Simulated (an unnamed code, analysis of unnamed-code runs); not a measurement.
# A hop of O in TaAlO4 (C2/m), charge +2, part 3 of 4

Wanted: path and barrier of a jump of O in TaAlO4 (C2/m) at charge +2. The case: V_O hop (2.5 Å), in a cell of 48 host atoms with 1 O taken out.

unnamed code; plane-wave PAW DFT, LDA; nudged elastic band between two relaxed defect structures at fixed charge in a uniform background.

So far: The starting structure; Relaxation of the start point, charge +2; Relaxation of the end point, charge +2.

## 4. Nudged elastic band, charge +2

5 movable images are laid between the ends on a pair-potential path, which keeps atoms from colliding in the first guess. Each image feels the true force across the path and a spring force along it. The highest image is set to climb to the top of the path.

This step: plane-wave PAW DFT, LDA; nudged elastic band between two relaxed defect structures at fixed charge in a uniform background.

The input, qp2.neb/input.yaml:

```yaml
crystal:
  lattice:
    - [-1.95138911, 3.74990733, 6.0985647]
    - [10.10038375, 0.0, 6.1005977]
    - [12.05177286, 3.74990733, 0.00203299]
  atoms:
    - { symbol: Ta, position: [0.06470786, 0.16977658, 0.43777489] }
    - { symbol: Ta, position: [0.05773261, 0.15916303, 0.94248081] }
    - { symbol: Ta, position: [0.57060946, 0.66524538, 0.42956173] }
    - { symbol: Ta, position: [0.5623977, 0.67207151, 0.93545826] }
    - { symbol: Ta, position: [0.43782209, 0.33158628, 0.06508625] }
    - { symbol: Ta, position: [0.43468623, 0.33219526, 0.56549371] }
    - { symbol: Ta, position: [0.93549288, 0.82807258, 0.06468591] }
    - { symbol: Ta, position: [0.93507855, 0.8343476, 0.56234152] }
    - { symbol: Al, position: [0.30977509, 0.51128026, 0.1910698] }
    - { symbol: Al, position: [0.29770796, 0.49065164, 0.70240152] }
    - { symbol: Al, position: [0.81053296, 0.00887579, 0.18962763] }
    - { symbol: Al, position: [0.80911032, 0.01194574, 0.69040454] }
    - { symbol: Al, position: [0.16664296, 1.02153676, 0.28532731] }
    - { symbol: Al, position: [0.18981774, 0.98832866, 0.81040322] }
    - { symbol: Al, position: [0.69164131, 0.48478692, 0.30850396] }
    - { symbol: Al, position: [0.71483818, 0.47335116, 0.83349721] }
    - { symbol: O, position: [0.28814539, 0.91981387, 0.22703598] }
    - { symbol: O, position: [0.27968871, 0.9213789, 0.72048885] }
    - { symbol: O, position: [0.77984281, 0.41711776, 0.22032292] }
    - { symbol: O, position: [0.77318027, 0.4347764, 0.71202465] }
    - { symbol: O, position: [0.22043406, 0.58101763, 0.28230972] }
    - { symbol: O, position: [0.20439687, 0.5603569, 0.79575672] }
    - { symbol: O, position: [0.72512878, 0.07696503, 0.27503997] }
    - { symbol: O, position: [0.7179001, 0.08363018, 0.77971019] }
    - { symbol: O, position: [0.40420287, 0.45874434, 0.09904821] }
    - { symbol: O, position: [0.41033105, 0.47724368, 0.58979982] }
    - { symbol: O, position: [0.90486166, 0.96455697, 0.09532263] }
    - { symbol: O, position: [0.90113446, 0.96180817, 0.59600149] }
    - { symbol: O, position: [0.1000527, 0.03058402, 0.41121503] }
    - { symbol: O, position: [0.09502393, 0.03591971, 0.90529071] }
    - { symbol: O, position: [0.60208549, 0.53980211, 0.39796307] }
    - { symbol: O, position: [0.58896913, 0.54166149, 0.90012314] }
    - { symbol: O, position: [0.32953152, 0.14143455, 0.21658751] }
    - { symbol: O, position: [0.306341, 0.16814863, 0.6939421] }
    - { symbol: O, position: [0.80836207, 0.66256296, 0.19185663] }
    - { symbol: O, position: [0.78358738, 0.68738385, 0.67060384] }
    - { symbol: O, position: [0.19080875, 0.33624318, 0.30764475] }
    - { symbol: O, position: [0.18942242, 0.32015544, 0.81074538] }
    - { symbol: O, position: [0.69701947, 0.83468198, 0.30310137] }
    - { symbol: O, position: [0.69251947, 0.83452682, 0.80935307] }
    - { symbol: O, position: [0.09037702, 0.79209203, 0.44860969] }
    - { symbol: O, position: [0.05892586, 0.79712205, 0.94124759] }
    - { symbol: O, position: [0.55771422, 0.29771072, 0.44245924] }
    - { symbol: O, position: [0.55154771, 0.33093174, 0.90975675] }
    - { symbol: O, position: [0.43957839, 0.70138211, 0.06086478] }
    - { symbol: O, position: [0.93832504, 0.20280256, 0.06183242] }
    - { symbol: O, position: [0.93931518, 0.2016593, 0.56060596] }
total_charge: 2
basis:
  ecutwfc: 420
  xc_grid: 2
hamiltonian:
  xc: lda
kpoints:
  mp_grid: { grid: [1, 1, 1] }
scf:
  occupations: { method: fixed }
  max_iter: 80
output:
  forces: true
neb:
  images: 5
  f_tol: 0.05
  climbing: true
  initial_path: idpp
  max_iterations: 45
  order_check: false
  final_atoms:
    - { symbol: Ta, position: [0.06311466, 0.17321908, 0.43647969] }
    - { symbol: Ta, position: [0.07175459, 0.16133816, 0.93800978] }
    - { symbol: Ta, position: [0.55030194, 0.67841356, 0.42347816] }
[... 6 atom lines left out ...]
    - { symbol: Al, position: [0.31665102, 0.50474374, 0.6931732] }
[... 5 atom lines left out ...]
    - { symbol: Al, position: [0.69435463, 0.50304595, 0.81510086] }
    - { symbol: O, position: [0.29449848, 0.93573669, 0.19497167] }
[... 2 atom lines left out ...]
    - { symbol: O, position: [0.50092267, 0.65227191, 0.59110704] }
[... 5 atom lines left out ...]
    - { symbol: O, position: [0.41460314, 0.45866941, 0.59894104] }
[... 5 atom lines left out ...]
    - { symbol: O, position: [0.5963467, 0.53004893, 0.91476426] }
[... 3 atom lines left out ...]
    - { symbol: O, position: [0.82061859, 0.66324678, 0.69459439] }
[... 2 atom lines left out ...]
    - { symbol: O, position: [0.72855226, 0.78848048, 0.34884969] }
[... 4 atom lines left out ...]
    - { symbol: O, position: [0.55577654, 0.28076814, 0.95119023] }
[... 1 atom line left out ...]
    - { symbol: O, position: [0.92881554, 0.22742193, 0.02629343] }
    - { symbol: O, position: [0.93951621, 0.19937045, 0.56271602] }
```

The run is started by

```bash
$ dft run input.yaml --threads 4 --pin off --max-ram 7536MiB --backend cpu --events-out ev --progress --plain --runs-dir out
```

Numbers of over 12 decimals in the logs are rounded to 6 here.

The log of the run:

```text
[...]
Warning: neb: disabling space-group detection — the band's intermediate images generally break the endpoint symmetry, so no spatial operation reduces the k-mesh or symmetrises the density, except that a semilocal band can use its path's symmetry ahead of [...]
[...]
parallel-image band execution: 4 concurrent image workers
NEB image 0
Crystal: 47 atoms, lattice volume = 551.255 Å³
Basis set: ecut = 420 eV, 10815 PW (Γ), exchange–correlation on 100×160×180 points (8 copies of the dense FFT grid, shifted against one another)
Bands: 203, of which v1, the nominal top of the filled ones, is band 156 counted from 1 (155 counted from 0)
Symmetry: 1 space group operations
k-points: 1
[...]
SCF iter   1: F=—  HF=-98857.749103 eV  |F-HF|=—  |Δ(HF+E_count)|=         —  Δρ=1.27e-2  dr2=1.85e0  ethr=1.77e-3  ⟨swp⟩=6.0  Hψ=656  notcnv=0  defer=45
[...]
SCF iter  11: F=-98857.288018 eV  HF=-98857.288018 eV  |F-HF|=3.02e-8  |Δ(HF+E_count)|=   1.96e-8  Δρ=3.76e-6  dr2=9.04e-8  ethr=3.21e-11  ⟨swp⟩=3.0  Hψ=668  notcnv=0
SCF 1 converged in 11 iterations: F = -98857.288018 eV  dr2 = 9.04e-8
[...]
NSCF: frozen V_eff on 1 k-points
NEB image 6
SCF iter   1: F=—  HF=-98856.662463 eV  |F-HF|=—  |Δ(HF+E_count)|=         —  Δρ=1.31e-2  dr2=1.83e0  ethr=1.77e-3  ⟨swp⟩=6.0  Hψ=738  notcnv=0  defer=44
[...]
SCF iter  12: F=-98856.147249 eV  HF=-98856.147249 eV  |F-HF|=2.09e-8  |Δ(HF+E_count)|=   4.31e-8  Δρ=2.45e-6  dr2=3.34e-8  ethr=3.21e-11  ⟨swp⟩=4.0  Hψ=604  notcnv=0
SCF 2 converged in 12 iterations: F = -98856.147249 eV  dr2 = 3.34e-8
[...]
NEB end point (image 0): max|allowed force component| = 5.232e-3 eV/Å (the criterion of neb.relax_end_points is 1.000e-2)
NEB end point (image 6): max|allowed force component| = 5.889e-3 eV/Å (the criterion of neb.relax_end_points is 1.000e-2)
NEB image 1
SCF iter   1: F=—  HF=-98857.211982 eV  |F-HF|=—  |Δ(HF+E_count)|=         —  Δρ=1.26e-2  dr2=1.73e0  ethr=1.77e-3  ⟨swp⟩=6.0  Hψ=736  notcnv=0  defer=43
[...]
SCF iter  12: F=-98856.765080 eV  HF=-98856.765080 eV  |F-HF|=4.22e-10  |Δ(HF+E_count)|=  8.00e-10  Δρ=1.24e-6  dr2=1.23e-8  ethr=3.21e-11  ⟨swp⟩=4.0  Hψ=611  notcnv=0
SCF 3 converged in 12 iterations: F = -98856.765080 eV  dr2 = 1.23e-8
NEB image 2
SCF iter   1: F=—  HF=-98856.369854 eV  |F-HF|=—  |Δ(HF+E_count)|=         —  Δρ=1.25e-2  dr2=1.62e0  ethr=1.77e-3  ⟨swp⟩=6.0  Hψ=743  notcnv=0  defer=43
[...]
SCF iter  12: F=-98855.946600 eV  HF=-98855.946600 eV  |F-HF|=6.98e-10  |Δ(HF+E_count)|=   3.67e-9  Δρ=1.27e-6  dr2=1.27e-8  ethr=3.21e-11  ⟨swp⟩=4.0  Hψ=602  notcnv=0
SCF 4 converged in 12 iterations: F = -98855.946600 eV  dr2 = 1.27e-8
NEB image 3
SCF iter   1: F=—  HF=-98855.877028 eV  |F-HF|=—  |Δ(HF+E_count)|=         —  Δρ=1.26e-2  dr2=1.59e0  ethr=1.77e-3  ⟨swp⟩=6.0  Hψ=741  notcnv=0  defer=45
[...]
SCF iter  12: F=-98855.456475 eV  HF=-98855.456475 eV  |F-HF|=3.83e-9  |Δ(HF+E_count)|=   1.01e-8  Δρ=1.48e-6  dr2=1.59e-8  ethr=3.21e-11  ⟨swp⟩=4.0  Hψ=604  notcnv=0
SCF 5 converged in 12 iterations: F = -98855.456475 eV  dr2 = 1.59e-8
NEB image 4
SCF iter   1: F=—  HF=-98855.938959 eV  |F-HF|=—  |Δ(HF+E_count)|=         —  Δρ=1.29e-2  dr2=1.64e0  ethr=1.77e-3  ⟨swp⟩=6.0  Hψ=742  notcnv=0  defer=43
[...]
SCF iter  12: F=-98855.495271 eV  HF=-98855.495271 eV  |F-HF|=7.93e-9  |Δ(HF+E_count)|=   1.04e-8  Δρ=1.70e-6  dr2=1.85e-8  ethr=3.21e-11  ⟨swp⟩=4.0  Hψ=613  notcnv=0
SCF 6 converged in 12 iterations: F = -98855.495271 eV  dr2 = 1.85e-8
NEB image 5
SCF iter   1: F=—  HF=-98856.340569 eV  |F-HF|=—  |Δ(HF+E_count)|=         —  Δρ=1.29e-2  dr2=1.71e0  ethr=1.77e-3  ⟨swp⟩=5.0  Hψ=649  notcnv=0  defer=43
[...]
SCF iter  12: F=-98855.869346 eV  HF=-98855.869346 eV  |F-HF|=2.67e-8  |Δ(HF+E_count)|=   2.88e-8  Δρ=2.68e-6  dr2=4.05e-8  ethr=3.21e-11  ⟨swp⟩=4.0  Hψ=604  notcnv=0
SCF 7 converged in 12 iterations: F = -98855.869346 eV  dr2 = 4.05e-8
NEB iter   1: max|band force component| = 1.861e0 eV/Å  barrier→ = 1.8315 eV  barrier← = 0.6908 eV  Δτ_max = 0.1322 Å  (83 SCF iters)
NEB image 1
[...]
iter 1 solved again at ethr=5.26e-5 eV; its pass at ethr=3.10e-3 eV (dr2=1.64e-1 eV) is discarded
[...]
SCF iter   9: F=-98857.073073 eV  HF=-98857.073073 eV  |F-HF|=4.95e-9  |Δ(HF+E_count)|=   1.30e-9  Δρ=2.61e-6  dr2=4.19e-8  ethr=3.21e-11  ⟨swp⟩=3.0  Hψ=733  notcnv=0
SCF 8 converged in 9 iterations: F = -98857.073073 eV  dr2 = 4.19e-8
NEB image 2
[...]
SCF iter   9: F=-98856.459256 eV  HF=-98856.459256 eV  |F-HF|=8.79e-9  |Δ(HF+E_count)|=   3.54e-8  Δρ=3.29e-6  dr2=6.77e-8  ethr=3.21e-11  ⟨swp⟩=3.0  Hψ=733  notcnv=0
SCF 9 converged in 9 iterations: F = -98856.459256 eV  dr2 = 6.77e-8
NEB image 3
[...]
SCF iter   9: F=-98855.924179 eV  HF=-98855.924179 eV  |F-HF|=6.93e-9  |Δ(HF+E_count)|=   2.21e-8  Δρ=2.68e-6  dr2=4.57e-8  ethr=3.21e-11  ⟨swp⟩=4.0  Hψ=643  notcnv=0
SCF 10 converged in 9 iterations: F = -98855.924179 eV  dr2 = 4.57e-8
NEB image 4
[...]
SCF iter   9: F=-98855.811344 eV  HF=-98855.811344 eV  |F-HF|=5.85e-9  |Δ(HF+E_count)|=   1.85e-8  Δρ=2.13e-6  dr2=2.83e-8  ethr=3.21e-11  ⟨swp⟩=3.0  Hψ=666  notcnv=0
SCF 11 converged in 9 iterations: F = -98855.811344 eV  dr2 = 2.83e-8
NEB image 5
[...]
SCF iter   9: F=-98855.995776 eV  HF=-98855.995776 eV  |F-HF|=2.69e-9  |Δ(HF+E_count)|=   1.92e-8  Δρ=1.41e-6  dr2=1.29e-8  ethr=3.21e-11  ⟨swp⟩=4.0  Hψ=612  notcnv=0
SCF 12 converged in 9 iterations: F = -98855.995776 eV  dr2 = 1.29e-8
NEB iter   2: max|band force component| = 5.062e-1 eV/Å  barrier→ = 1.4767 eV  barrier← = 0.3359 eV  Δτ_max = 0.0959 Å  (45 SCF iters)
NEB image 1
[...]
SCF iter   9: F=-98857.159676 eV  HF=-98857.159676 eV  |F-HF|=3.67e-9  |Δ(HF+E_count)|=   2.96e-8  Δρ=2.57e-6  dr2=4.70e-8  ethr=3.21e-11  ⟨swp⟩=4.0  Hψ=640  notcnv=0
SCF 13 converged in 9 iterations: F = -98857.159676 eV  dr2 = 4.70e-8
NEB image 2
[...]
SCF iter   9: F=-98856.658472 eV  HF=-98856.658472 eV  |F-HF|=2.95e-9  |Δ(HF+E_count)|=   6.58e-8  Δρ=2.85e-6  dr2=5.32e-8  ethr=3.21e-11  ⟨swp⟩=4.0  Hψ=611  notcnv=0
SCF 14 converged in 9 iterations: F = -98856.658472 eV  dr2 = 5.32e-8
NEB image 3
[...]
SCF iter   9: F=-98856.096138 eV  HF=-98856.096138 eV  |F-HF|=3.48e-9  |Δ(HF+E_count)|=   5.42e-8  Δρ=2.72e-6  dr2=4.84e-8  ethr=3.21e-11  ⟨swp⟩=4.0  Hψ=617  notcnv=0
[...]
NEB iter   9: max|band force component| = 1.956e-1 eV/Å  barrier→ = 1.2653 eV  barrier← = 0.1246 eV  CI = image 4  Δτ_max = 0.0274 Å  (40 SCF iters)
NEB iter  10: max|band force component| = 1.408e-1 eV/Å  barrier→ = 1.2614 eV  barrier← = 0.1207 eV  CI = image 4  Δτ_max = 0.0221 Å  (40 SCF iters)
NEB iter  11: max|band force component| = 9.204e-2 eV/Å  barrier→ = 1.2588 eV  barrier← = 0.1180 eV  CI = image 4  Δτ_max = 0.0299 Å  (35 SCF iters)
NEB iter  12: max|band force component| = 8.617e-2 eV/Å  barrier→ = 1.2571 eV  barrier← = 0.1163 eV  CI = image 4  Δτ_max = 0.0125 Å  (35 SCF iters)
NEB iter  13: max|band force component| = 5.611e-2 eV/Å  barrier→ = 1.2561 eV  barrier← = 0.1154 eV  CI = image 4  Δτ_max = 0.0109 Å  (34 SCF iters)
NEB image 1
[...]
SCF iter   6: F=-98857.178740 eV  HF=-98857.178740 eV  |F-HF|=1.18e-9  |Δ(HF+E_count)|=   2.74e-8  Δρ=1.27e-6  dr2=1.23e-8  ethr=3.21e-11  ⟨swp⟩=4.0  Hψ=629  notcnv=0
SCF 68 converged in 6 iterations: F = -98857.178740 eV  dr2 = 1.23e-8
NEB image 2
[...]
SCF iter   6: F=-98856.744607 eV  HF=-98856.744607 eV  |F-HF|=5.68e-9  |Δ(HF+E_count)|=   2.04e-7  Δρ=3.49e-6  dr2=7.58e-8  ethr=3.21e-11  ⟨swp⟩=3.0  Hψ=786  notcnv=0
SCF 69 converged in 6 iterations: F = -98856.744607 eV  dr2 = 7.58e-8
NEB image 3
[...]
SCF iter   6: F=-98856.196749 eV  HF=-98856.196749 eV  |F-HF|=3.90e-9  |Δ(HF+E_count)|=   1.40e-7  Δρ=2.86e-6  dr2=4.84e-8  ethr=3.21e-11  ⟨swp⟩=3.0  Hψ=762  notcnv=0
SCF 70 converged in 6 iterations: F = -98856.196749 eV  dr2 = 4.84e-8
NEB image 4
[...]
SCF iter   6: F=-98856.032304 eV  HF=-98856.032304 eV  |F-HF|=4.98e-9  |Δ(HF+E_count)|=   1.69e-7  Δρ=3.22e-6  dr2=6.27e-8  ethr=3.21e-11  ⟨swp⟩=3.0  Hψ=738  notcnv=0
SCF 71 converged in 6 iterations: F = -98856.032304 eV  dr2 = 6.27e-8
NEB image 5
[...]
SCF iter   7: F=-98856.102515 eV  HF=-98856.102515 eV  |F-HF|=2.64e-8  |Δ(HF+E_count)|=   1.92e-8  Δρ=2.67e-6  dr2=3.65e-8  ethr=3.21e-11  ⟨swp⟩=4.0  Hψ=617  notcnv=0
SCF 72 converged in 7 iterations: F = -98856.102515 eV  dr2 = 3.65e-8
NEB image 1
[...]
NEB image 2
[...]
NEB image 3
[...]
NEB image 5
[...]
NEB image 4
[...]
the band table was solved once a step of the walk had ended and its energy, with any forces and stress, was formed, with the checks that follow a solve (1019 applications of the Hamiltonian). They found nothing against the state; [...]
NEB iter  14: max|band force component| = 3.108e-2 eV/Å  barrier→ = 1.2557 eV  barrier← = 0.1149 eV  CI = image 4  Δτ_max = 0.0000 Å  (31 SCF iters)
SCF converged after 6 iterations
Free energy (F): -98856.032304 eV
[...]
Internal energy: -98856.032304 eV  (E = F + TS)
E sigma→0 (E₀):  -98856.032304 eV
Fermi energy:    6.607637 eV
[...]
--- Forces (eV/Å), atoms counted from 1 ---
  atom   1  Ta     0.01050389    -0.00001367     0.00279138
  atom   2  Ta    -0.02117831    -0.00599061    -0.00680492
  atom   3  Ta    -0.01102471    -0.00449411     0.00916282
  [... 6 atoms left out ...]
  atom  10  Al     0.00261080     0.00698513     0.00073251
  [... 5 atoms left out ...]
  atom  16  Al     0.00198143    -0.00794125     0.01140671
  atom  17  O     -0.00189666    -0.00288031     0.00245714
  [... 2 atoms left out ...]
  atom  20  O     -0.00524123     0.01405945    -0.01053341
  [... 5 atoms left out ...]
  atom  26  O      0.00127021    -0.00294435    -0.00629624
  [... 9 atoms left out ...]
  atom  36  O     -0.00246843    -0.01108293    -0.00352228
  [... 2 atoms left out ...]
  atom  39  O      0.01045466    -0.00018361     0.00359821
  [... 4 atoms left out ...]
  atom  44  O     -0.00180978     0.00915671    -0.00699716
  [... 1 atom left out ...]
  atom  46  O      0.00213474     0.00345139    -0.00944527
  [... 1 atom left out ...]
  max |Σ_I F_I| component: 1.17e-4 eV/Å
--- Band table (eV) ---
[...]
this run last wrote the band of iteration 14 to <dir>
--- NEB band (7 images, 14 band iterations, 594 SCF iterations) ---
  forward barrier  = 1.255714 eV
  backward barrier = 0.114944 eV
  climbing image's point = of an order that was not read
  energies are F+E_penalty+E_count in eV, relative to image 0
  image     s (Å)  Δ vs image 0  max|band force component| (eV/Å)
      0    0.0000      0.000000                                 —
      1    0.4954      0.109278                          1.287e-2
      2    0.9907      0.543411                          2.633e-2
      3    1.4861      1.091269                          1.824e-2
  *   4    1.9814      1.255714                          2.167e-2
      5    2.4909      1.185504                          3.108e-2
      6    3.0005      1.140770                                 —
  climbing-image geometry (image 4):
  cell:  # Å, volume = 551.2550 Å³
    - [-1.95138911, 3.74990733, 6.0985647]
    - [10.10038375, 0.0, 6.1005977]
    - [12.05177286, 3.74990733, 0.00203299]
  atoms:
    - { symbol: Ta, position: [0.066037, 0.173859, 0.437489] }
    - { symbol: Ta, position: [0.066941, 0.151184, 0.946903] }
    - { symbol: Ta, position: [0.558244, 0.678331, 0.419694] }
    - { symbol: Ta, position: [0.564894, 0.667164, 0.941087] }
    - { symbol: Ta, position: [0.438454, 0.327065, 0.065561] }
    - { symbol: Ta, position: [0.435450, 0.327215, 0.566047] }
    - { symbol: Ta, position: [0.935323, 0.826022, 0.063875] }
    - { symbol: Ta, position: [0.949062, 0.842391, 0.555892] }
    - { symbol: Al, position: [0.315542, 0.509090, 0.191494] }
    - { symbol: Al, position: [0.298149, 0.491886, 0.699905] }
    - { symbol: Al, position: [0.785454, 0.022034, 0.171246] }
    - { symbol: Al, position: [0.810357, 0.008674, 0.690551] }
    - { symbol: Al, position: [0.150984, 1.036024, 0.273067] }
    - { symbol: Al, position: [0.192190, 0.983987, 0.811537] }
    - { symbol: Al, position: [0.695039, 0.480610, 0.317400] }
    - { symbol: Al, position: [0.721972, 0.503207, 0.822839] }
    - { symbol: O, position: [0.290580, 0.937803, 0.201265] }
    - { symbol: O, position: [0.283518, 0.917741, 0.722322] }
    - { symbol: O, position: [0.782966, 0.423401, 0.220817] }
    - { symbol: O, position: [0.599123, 0.580401, 0.635826] }
    - { symbol: O, position: [0.221312, 0.583853, 0.279693] }
    - { symbol: O, position: [0.224189, 0.577745, 0.780251] }
    - { symbol: O, position: [0.725605, 0.067945, 0.280725] }
    - { symbol: O, position: [0.719468, 0.072011, 0.784204] }
    - { symbol: O, position: [0.408434, 0.455734, 0.100877] }
    - { symbol: O, position: [0.393971, 0.471353, 0.587070] }
    - { symbol: O, position: [0.883420, 0.999724, 0.058809] }
    - { symbol: O, position: [0.908494, 0.969943, 0.589874] }
    - { symbol: O, position: [0.087050, 0.057418, 0.388338] }
    - { symbol: O, position: [0.102770, 0.033638, 0.905731] }
    - { symbol: O, position: [0.619711, 0.507380, 0.431740] }
    - { symbol: O, position: [0.594586, 0.526969, 0.914093] }
    - { symbol: O, position: [0.311344, 0.155590, 0.198691] }
    - { symbol: O, position: [0.308028, 0.161932, 0.695511] }
    - { symbol: O, position: [0.809198, 0.661509, 0.199095] }
    - { symbol: O, position: [0.827482, 0.675177, 0.705246] }
    - { symbol: O, position: [0.195398, 0.336701, 0.310319] }
    - { symbol: O, position: [0.117858, 0.384549, 0.759460] }
    - { symbol: O, position: [0.723599, 0.802053, 0.323858] }
    - { symbol: O, position: [0.694783, 0.829563, 0.808441] }
    - { symbol: O, position: [0.096533, 0.803257, 0.435860] }
    - { symbol: O, position: [0.060958, 0.793728, 0.942912] }
    - { symbol: O, position: [0.561414, 0.296013, 0.441234] }
    - { symbol: O, position: [0.530774, 0.274526, 0.951227] }
    - { symbol: O, position: [0.441879, 0.700841, 0.062870] }
    - { symbol: O, position: [0.925572, 0.217715, 0.038362] }
    - { symbol: O, position: [0.943370, 0.198738, 0.564628] }
```

It took 4 min on 4 threads of Arm Neoverse V2, shared host; peak memory 1.9 GiB; 10 min of CPU time.

Images along the path:

| image | path (Å) | energy (eV) | O20: x, y, z (Å) |
| --- | --- | --- | --- |
| 0 | 0.000 | 0.0000 | 11.464, 5.569, 7.369 |
| 1 | 0.495 | 0.1093 | 11.585, 5.452, 7.347 |
| 2 | 0.991 | 0.5434 | 11.786, 5.272, 7.309 |
| 3 | 1.486 | 1.0913 | 12.061, 4.967, 7.255 |
| 4 | 1.981 | 1.2557 | 12.356, 4.631, 7.196 |
| 5 | 2.491 | 1.1855 | 12.589, 4.347, 7.061 |
| 6 | 3.000 | 1.1408 | 12.735, 4.095, 7.035 |

Numbers from this step:

- free energy: -98856.0323 eV
- barrier forward: 1.256 eV
- barrier backward: 0.1149 eV
- end less start: 1.141 eV
- hop length: 1.975 Å

Track of the atom that was set to move:

| image | x (Å) | y (Å) | z (Å) | nearest neighbour | distance (Å) |
| --- | --- | --- | --- | --- | --- |
| 0 | 11.46 | 5.569 | 7.369 | Ta | 1.95 |
| 1 | 11.59 | 5.452 | 7.347 | Al | 1.904 |
| 2 | 11.79 | 5.272 | 7.309 | Al | 1.806 |
| 3 | 12.06 | 4.967 | 7.255 | Al | 1.734 |
| 4 | 12.36 | 4.631 | 7.196 | Al | 1.718 |
| 5 | 12.59 | 4.347 | 7.061 | Al | 1.742 |
| 6 | 12.73 | 4.095 | 7.035 | Al | 1.785 |

The band met its tolerance of 0.05 eV/Å after 14 iterations, with image 4 on top (the start counts as 0). O20, which moves farthest between the ends, has 2 Ta at 1.95 to 2.01 Å and 1 Al at 1.99 Å nearest at the start and 1 Al at 1.72 Å and 1 Ta at 1.85 Å at the top.

(Part 3 of 4 ends here.)

[Logs are printed without paths, hosts, clocks, repeated set-up lines and the standing remarks that a program may print on its own settings, such as how far it seeks lower states.]

[Hosts, paths, dates, database ids (printed as entryN), source tags and the programs' standing remarks are cut or masked in the printed files.]
